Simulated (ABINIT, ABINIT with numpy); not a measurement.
# BN (scaled on purpose to 1.08 of the tabulated volume): electron–phonon self-energy of the band edges in ABINIT, part 2 of 2

Wanted: Fan–Migdal and Debye–Waller terms at the band edges of BN (scaled on purpose to 1.08 of the tabulated volume), and their convergence with the wavevector mesh.

ABINIT 10.8.3; DFT LDA, scalar-relativistic, plane waves, PseudoDojo norm-conserving pseudopotentials.

So far. Step 7 (Self-energy, k-mesh 16×16×16, fine mesh 16×16×16): On the mass shell the zero-point shift moves by +41 meV from the mesh before.

**9. The electron–phonon self-energy, k-mesh 24×24×24, fine mesh 24×24×24**

The input, eph_q24.abi:

```
# electron-phonon self-energy
optdriver 7
eph_task 4
getddb_filepath "merged_DDB"
getdvdb_filepath "merged_DVDB"
getwfk_filepath "nscf24_14o_WFK"
getpot_filepath "gso_POT"
ddb_ngqpt 4 4 4
eph_ngqpt_fine 24 24 24
eph_stern 1
eph_intmeth 1
zcut 0.01 eV
tmesh 0.0 100.0 9
gw_qprange 0
symsigma 1
eph_frohl_ntheta 12
nfreqsp 241
freqspmax 2.4 eV
prtphdos 0
mixprec 1
boxcutmin 1.1
tolwfr 1.0d-14

# basis, mesh and filling
ecut 42.0
ngkpt 24 24 24
nshiftk 1
shiftk 0.0 0.0 0.0
istwfk *1
occopt 1
nband 14
nstep 100
diemac 9.0
prtebands 0
prtgsr 0

# cell and atoms
acell 3*1.0 Angstrom
rprim 
    -1.860112861 0.0 1.860112861
    0.0 1.860112861 1.860112861
    -1.860112861 1.860112861 0.0
ntypat 2
znucl 5 7
natom 2
typat 1 2
xred 
    0.0 0.0 0.0
    0.75 0.75 0.75
pp_dirpath "./pseudo"
pseudos "B.upf, N.upf"
```

On the command line:

```console
OMP_NUM_THREADS=1 mpirun -n 5 abinit eph_q24.abi > eph_q24.log
```

Wall time 65 s (5 MPI ranks of Intel Xeon at 2.80GHz (Skylake/Cascade Lake), shared host); peak memory 0.19 GiB; 5.3 min of CPU time.

Bands 1 to 4 are filled; E_QP and Z are left blank where the level sits near a pole and the linearised equation fails. Self energy, by row:

| T (K) | k1 | k2 | k3 | band | E_KS (eV) | E_QP (eV) | E_QP - E_KS (eV) | Re Sigma(E_KS) (eV) | Im Sigma(E_KS) (eV) | Z | Fan-Migdal (eV) | Debye-Waller (eV) |
| --- | --- | --- | --- | --- | --- | --- | --- | --- | --- | --- | --- | --- |
| 0 | 0 | 0 | 0 | 2 | 6.921 | 7.077 | 0.156 | 0.202 | -0.003 | 0.769 | -2.353 | 2.555 |
| 0 | 0 | 0 | 0 | 3 | 6.921 | 7.077 | 0.156 | 0.202 | -0.003 | 0.769 | -2.353 | 2.555 |
| 0 | 0 | 0 | 0 | 4 | 6.921 | 7.077 | 0.156 | 0.202 | -0.003 | 0.769 | -2.353 | 2.555 |
| 0 | 0 | 0 | 0 | 5 | 15.25 | - | - | -0.359 | -0.274 | - | -1.99 | 1.631 |
| 0 | 0 | 0 | 0 | 6 | 15.25 | - | - | -0.359 | -0.274 | - | -1.99 | 1.631 |
| 0 | 0 | 0 | 0 | 7 | 15.25 | - | - | -0.359 | -0.274 | - | -1.99 | 1.631 |
| 300 | 0 | 0 | 0 | 2 | 6.921 | 7.078 | 0.157 | 0.208 | -0.004 | 0.754 | -2.87 | 3.078 |
| 300 | 0 | 0 | 0 | 3 | 6.921 | 7.078 | 0.157 | 0.208 | -0.004 | 0.754 | -2.87 | 3.078 |
| 300 | 0 | 0 | 0 | 4 | 6.921 | 7.078 | 0.157 | 0.208 | -0.004 | 0.754 | -2.87 | 3.078 |
| 300 | 0 | 0 | 0 | 5 | 15.25 | - | - | -0.381 | -0.293 | - | -2.306 | 1.925 |
| 300 | 0 | 0 | 0 | 6 | 15.25 | - | - | -0.381 | -0.293 | - | -2.306 | 1.925 |
| 300 | 0 | 0 | 0 | 7 | 15.25 | - | - | -0.381 | -0.293 | - | -2.306 | 1.925 |
| 600 | 0 | 0 | 0 | 2 | 6.921 | 7.086 | 0.165 | 0.248 | -0.016 | 0.664 | -4.271 | 4.519 |
| 600 | 0 | 0 | 0 | 3 | 6.921 | 7.086 | 0.165 | 0.248 | -0.016 | 0.664 | -4.271 | 4.519 |
| 600 | 0 | 0 | 0 | 4 | 6.921 | 7.086 | 0.165 | 0.248 | -0.016 | 0.664 | -4.271 | 4.519 |
| 600 | 0 | 0 | 0 | 5 | 15.25 | - | - | -0.478 | -0.377 | - | -3.246 | 2.768 |
| 600 | 0 | 0 | 0 | 6 | 15.25 | - | - | -0.478 | -0.377 | - | -3.246 | 2.768 |
| 600 | 0 | 0 | 0 | 7 | 15.25 | - | - | -0.478 | -0.377 | - | -3.246 | 2.768 |
| 0 | 0.5 | 0.5 | 0 | 3 | 2.398 | - | - | 0.068 | -0.27 | - | -1.687 | 1.755 |
| 0 | 0.5 | 0.5 | 0 | 4 | 2.398 | - | - | 0.068 | -0.27 | - | -1.687 | 1.755 |
| 0 | 0.5 | 0.5 | 0 | 5 | 11.22 | 11.04 | -0.183 | -0.212 | -0.002 | 0.865 | -0.617 | 0.405 |
| 300 | 0.5 | 0.5 | 0 | 3 | 2.398 | - | - | 0.07 | -0.281 | - | -2.037 | 2.107 |
| 300 | 0.5 | 0.5 | 0 | 4 | 2.398 | - | - | 0.07 | -0.281 | - | -2.037 | 2.107 |
| 300 | 0.5 | 0.5 | 0 | 5 | 11.22 | 11.02 | -0.198 | -0.219 | -0.003 | 0.904 | -0.697 | 0.478 |
| 600 | 0.5 | 0.5 | 0 | 3 | 2.398 | - | - | 0.062 | -0.331 | - | -3.02 | 3.082 |
| 600 | 0.5 | 0.5 | 0 | 4 | 2.398 | - | - | 0.062 | -0.331 | - | -3.02 | 3.082 |
| 600 | 0.5 | 0.5 | 0 | 5 | 11.22 | - | - | -0.259 | -0.021 | - | -0.947 | 0.687 |

Non-adiabatic Allen-Heine-Cardona theory, fixed cell. The shift of the fundamental gap, on the mass shell by temperature:

```
temperature (K)  shift of the fundamental gap, on the mass shell (meV)
              0                                                   -414
            100                                                   -414
            200                                                   -418
            300                                                   -427
            400                                                   -447
            500                                                   -474
            600                                                   -507
            700                                                   -544
            800                                                   -586
```

On the mass shell the zero-point shift moves by +5 meV from the mesh before.

**10. Self-energy on 24×24×24, no Fröhlich term, k-mesh 24×24×24, fine mesh 24×24×24**

eph_q24-nofrohl.abi, as its differences from eph_q24.abi of step 9:

```diff
@@ -15,3 +15,3 @@
 symsigma 1
-eph_frohl_ntheta 12
+eph_frohl_ntheta 0
 nfreqsp 241
```

On the command line:

```console
OMP_NUM_THREADS=1 mpirun -n 5 abinit eph_q24-nofrohl.abi > eph_q24-nofrohl.log
```

The job ended after 74 s (5 MPI ranks; peak memory 0.19 GiB).

Numbers from this step:

```
zero-point shift, linearised       : -297 meV
zero-point shift on the mass shell : -364 meV
valence shift                      : 177 meV, on the mass shell, 0 K
conduction shift                   : -187 meV, on the mass shell, 0 K
gap shift at 300 K                 : -377 meV
```

Bands 1 to 4 are filled; E_QP and Z are left blank where the level sits near a pole and the linearised equation fails. Self energy, by row:

| T (K) | k1 | k2 | k3 | band | E_KS (eV) | E_QP (eV) | E_QP - E_KS (eV) | Re Sigma(E_KS) (eV) | Im Sigma(E_KS) (eV) | Z | Fan-Migdal (eV) | Debye-Waller (eV) |
| --- | --- | --- | --- | --- | --- | --- | --- | --- | --- | --- | --- | --- |
| 0 | 0 | 0 | 0 | 2 | 6.921 | 7.058 | 0.136 | 0.177 | -0.003 | 0.769 | -2.378 | 2.555 |
| 0 | 0 | 0 | 0 | 3 | 6.921 | 7.058 | 0.136 | 0.177 | -0.003 | 0.769 | -2.378 | 2.555 |
| 0 | 0 | 0 | 0 | 4 | 6.921 | 7.058 | 0.136 | 0.177 | -0.003 | 0.769 | -2.378 | 2.555 |
| 0 | 0 | 0 | 0 | 5 | 15.25 | - | - | -0.334 | -0.274 | - | -1.965 | 1.631 |
| 0 | 0 | 0 | 0 | 6 | 15.25 | - | - | -0.334 | -0.274 | - | -1.965 | 1.631 |
| 0 | 0 | 0 | 0 | 7 | 15.25 | - | - | -0.334 | -0.274 | - | -1.965 | 1.631 |
| 300 | 0 | 0 | 0 | 2 | 6.921 | 7.059 | 0.138 | 0.183 | -0.004 | 0.754 | -2.895 | 3.078 |
| 300 | 0 | 0 | 0 | 3 | 6.921 | 7.059 | 0.138 | 0.183 | -0.004 | 0.754 | -2.895 | 3.078 |
| 300 | 0 | 0 | 0 | 4 | 6.921 | 7.059 | 0.138 | 0.183 | -0.004 | 0.754 | -2.895 | 3.078 |
| 300 | 0 | 0 | 0 | 5 | 15.25 | - | - | -0.356 | -0.293 | - | -2.281 | 1.925 |
| 300 | 0 | 0 | 0 | 6 | 15.25 | - | - | -0.356 | -0.293 | - | -2.281 | 1.925 |
| 300 | 0 | 0 | 0 | 7 | 15.25 | - | - | -0.356 | -0.293 | - | -2.281 | 1.925 |
| 600 | 0 | 0 | 0 | 2 | 6.921 | 7.069 | 0.148 | 0.223 | -0.017 | 0.664 | -4.296 | 4.519 |
| 600 | 0 | 0 | 0 | 3 | 6.921 | 7.069 | 0.148 | 0.223 | -0.017 | 0.664 | -4.296 | 4.519 |
| 600 | 0 | 0 | 0 | 4 | 6.921 | 7.069 | 0.148 | 0.223 | -0.017 | 0.664 | -4.296 | 4.519 |
| 600 | 0 | 0 | 0 | 5 | 15.25 | - | - | -0.453 | -0.377 | - | -3.221 | 2.768 |
| 600 | 0 | 0 | 0 | 6 | 15.25 | - | - | -0.453 | -0.377 | - | -3.221 | 2.768 |
| 600 | 0 | 0 | 0 | 7 | 15.25 | - | - | -0.453 | -0.377 | - | -3.221 | 2.768 |
| 0 | 0.5 | 0.5 | 0 | 3 | 2.398 | - | - | 0.043 | -0.27 | - | -1.712 | 1.755 |
| 0 | 0.5 | 0.5 | 0 | 4 | 2.398 | - | - | 0.043 | -0.27 | - | -1.712 | 1.755 |
| 0 | 0.5 | 0.5 | 0 | 5 | 11.22 | 11.06 | -0.161 | -0.187 | -0.002 | 0.865 | -0.592 | 0.405 |
| 300 | 0.5 | 0.5 | 0 | 3 | 2.398 | - | - | 0.044 | -0.281 | - | -2.062 | 2.107 |
| 300 | 0.5 | 0.5 | 0 | 4 | 2.398 | - | - | 0.044 | -0.281 | - | -2.062 | 2.107 |
| 300 | 0.5 | 0.5 | 0 | 5 | 11.22 | 11.04 | -0.175 | -0.194 | -0.003 | 0.904 | -0.672 | 0.478 |
| 600 | 0.5 | 0.5 | 0 | 3 | 2.398 | - | - | 0.037 | -0.331 | - | -3.045 | 3.082 |
| 600 | 0.5 | 0.5 | 0 | 4 | 2.398 | - | - | 0.037 | -0.331 | - | -3.045 | 3.082 |
| 600 | 0.5 | 0.5 | 0 | 5 | 11.22 | - | - | -0.234 | -0.021 | - | -0.921 | 0.687 |

Non-adiabatic Allen-Heine-Cardona theory, fixed cell. Shift of the fundamental gap, on the mass shell against temperature:

```csv
temperature (K),"shift of the fundamental gap, on the mass shell (meV)"
0,-364
100,-364
200,-368
300,-377
400,-396
500,-424
600,-457
700,-494
800,-535
```

This run: without the analytic Froehlich term at the zone centre.

Side by side:

| quantity | this run | reference run on the same mesh | difference |
| --- | --- | --- | --- |
| zero-point shift on the mass shell (meV) | -364 | -414 | 50 |
| valence shift (meV, on the mass shell, 0 K) | 177 | 202 | -25 |
| conduction shift (meV, on the mass shell, 0 K) | -187 | -212 | 25 |
| gap shift at 300 K (meV) | -377 | -427 | 50 |

One result that differs is the valence shift, 177 meV, on the mass shell, 0 K against 202 meV, on the mass shell, 0 K.

**11. Convergence with the mesh**

This step: DFT LDA, scalar-relativistic, plane waves, PseudoDojo norm-conserving pseudopotentials (ABINIT with numpy post-processing).

Hardware: a CPU of Intel Xeon at 2.80GHz (Skylake/Cascade Lake), shared host.

Fundamental gap on each mesh; potentials interpolated from the coarse mesh. Series, by row:

```
mesh of the sum  Kohn-Sham gap (eV)  zero-point shift, linearised quasiparticle equation (meV)  zero-point shift on the mass shell (meV)  the same without the Froehlich term at the zone centre (meV)  shift at 300 K on the mass shell (meV)  CPU time with the phonons (s)
          4x4x4               4.299                                                       -391                                      -639                                                          -392                                    -649                           3317
          8x8x8               4.299                                                       -394                                      -460                                                          -315                                    -472                           3347
       16x16x16               4.299                                                       -355                                      -419                                                          -344                                    -431                           3490
       24x24x24               4.299                                                       -339                                      -414                                                          -364                                    -427                           3893
```

**12. What came out**

```yaml
kohn_sham_gap: 4.30 eV
zero_point_shift_of_the_gap_4x4x4_wavevectors: -639 meV on the mass shell, -391 meV linearised
zero_point_shift_of_the_gap_8x8x8_wavevectors: -460 meV on the mass shell, -394 meV linearised
zero_point_shift_of_the_gap_16x16x16_wavevectors: -419 meV on the mass shell, -355 meV linearised
zero_point_shift_of_the_gap_24x24x24_wavevectors: -414 meV on the mass shell, -339 meV linearised
shift_at_300_k_densest_mesh: -427 meV
```

**Reading.** Zero-point motion shifts the gap of BN (scaled on purpose to 1.08 of the tabulated volume) by -414 meV on the densest mesh, 10 % of the Kohn–Sham gap, and heating to 300 K adds -13 meV. The cell is of space group F-43m, at a pressure of -37 GPa at this level. On the densest mesh the valence top moves by +202 meV and the conduction bottom by -212 meV at 0 K. The last refinement of the mesh changed the shift by +5 meV, which is small against the shift. The Fröhlich pole makes the plain sum converge as a + b/N at large N. The last two meshes, N = 16 and 24, extrapolate to a = -404 meV, against -414 meV with the analytic term on the densest mesh; coarser meshes do not yet follow the law. Without the analytic Fröhlich term at the zone centre the densest mesh gives -364 meV against -414 meV with it. The difference is the size of the analytic term on this mesh. Thermal expansion and anharmonic terms are left out, and cutoffs and meshes are modest. On the mass shell means the self-energy taken at the Kohn–Sham level; linearised means that value times the weight Z.

[Launcher and loader lines and one remark on files are left out of these logs.]

[Logs are printed without paths, hosts, clocks, repeated set-up lines and the standing remarks that a program may print on its own settings, such as how far it seeks lower states.]

[Hosts, paths, dates, database ids (printed as entryN), source tags and the programs' standing remarks are cut or masked in the printed files.]
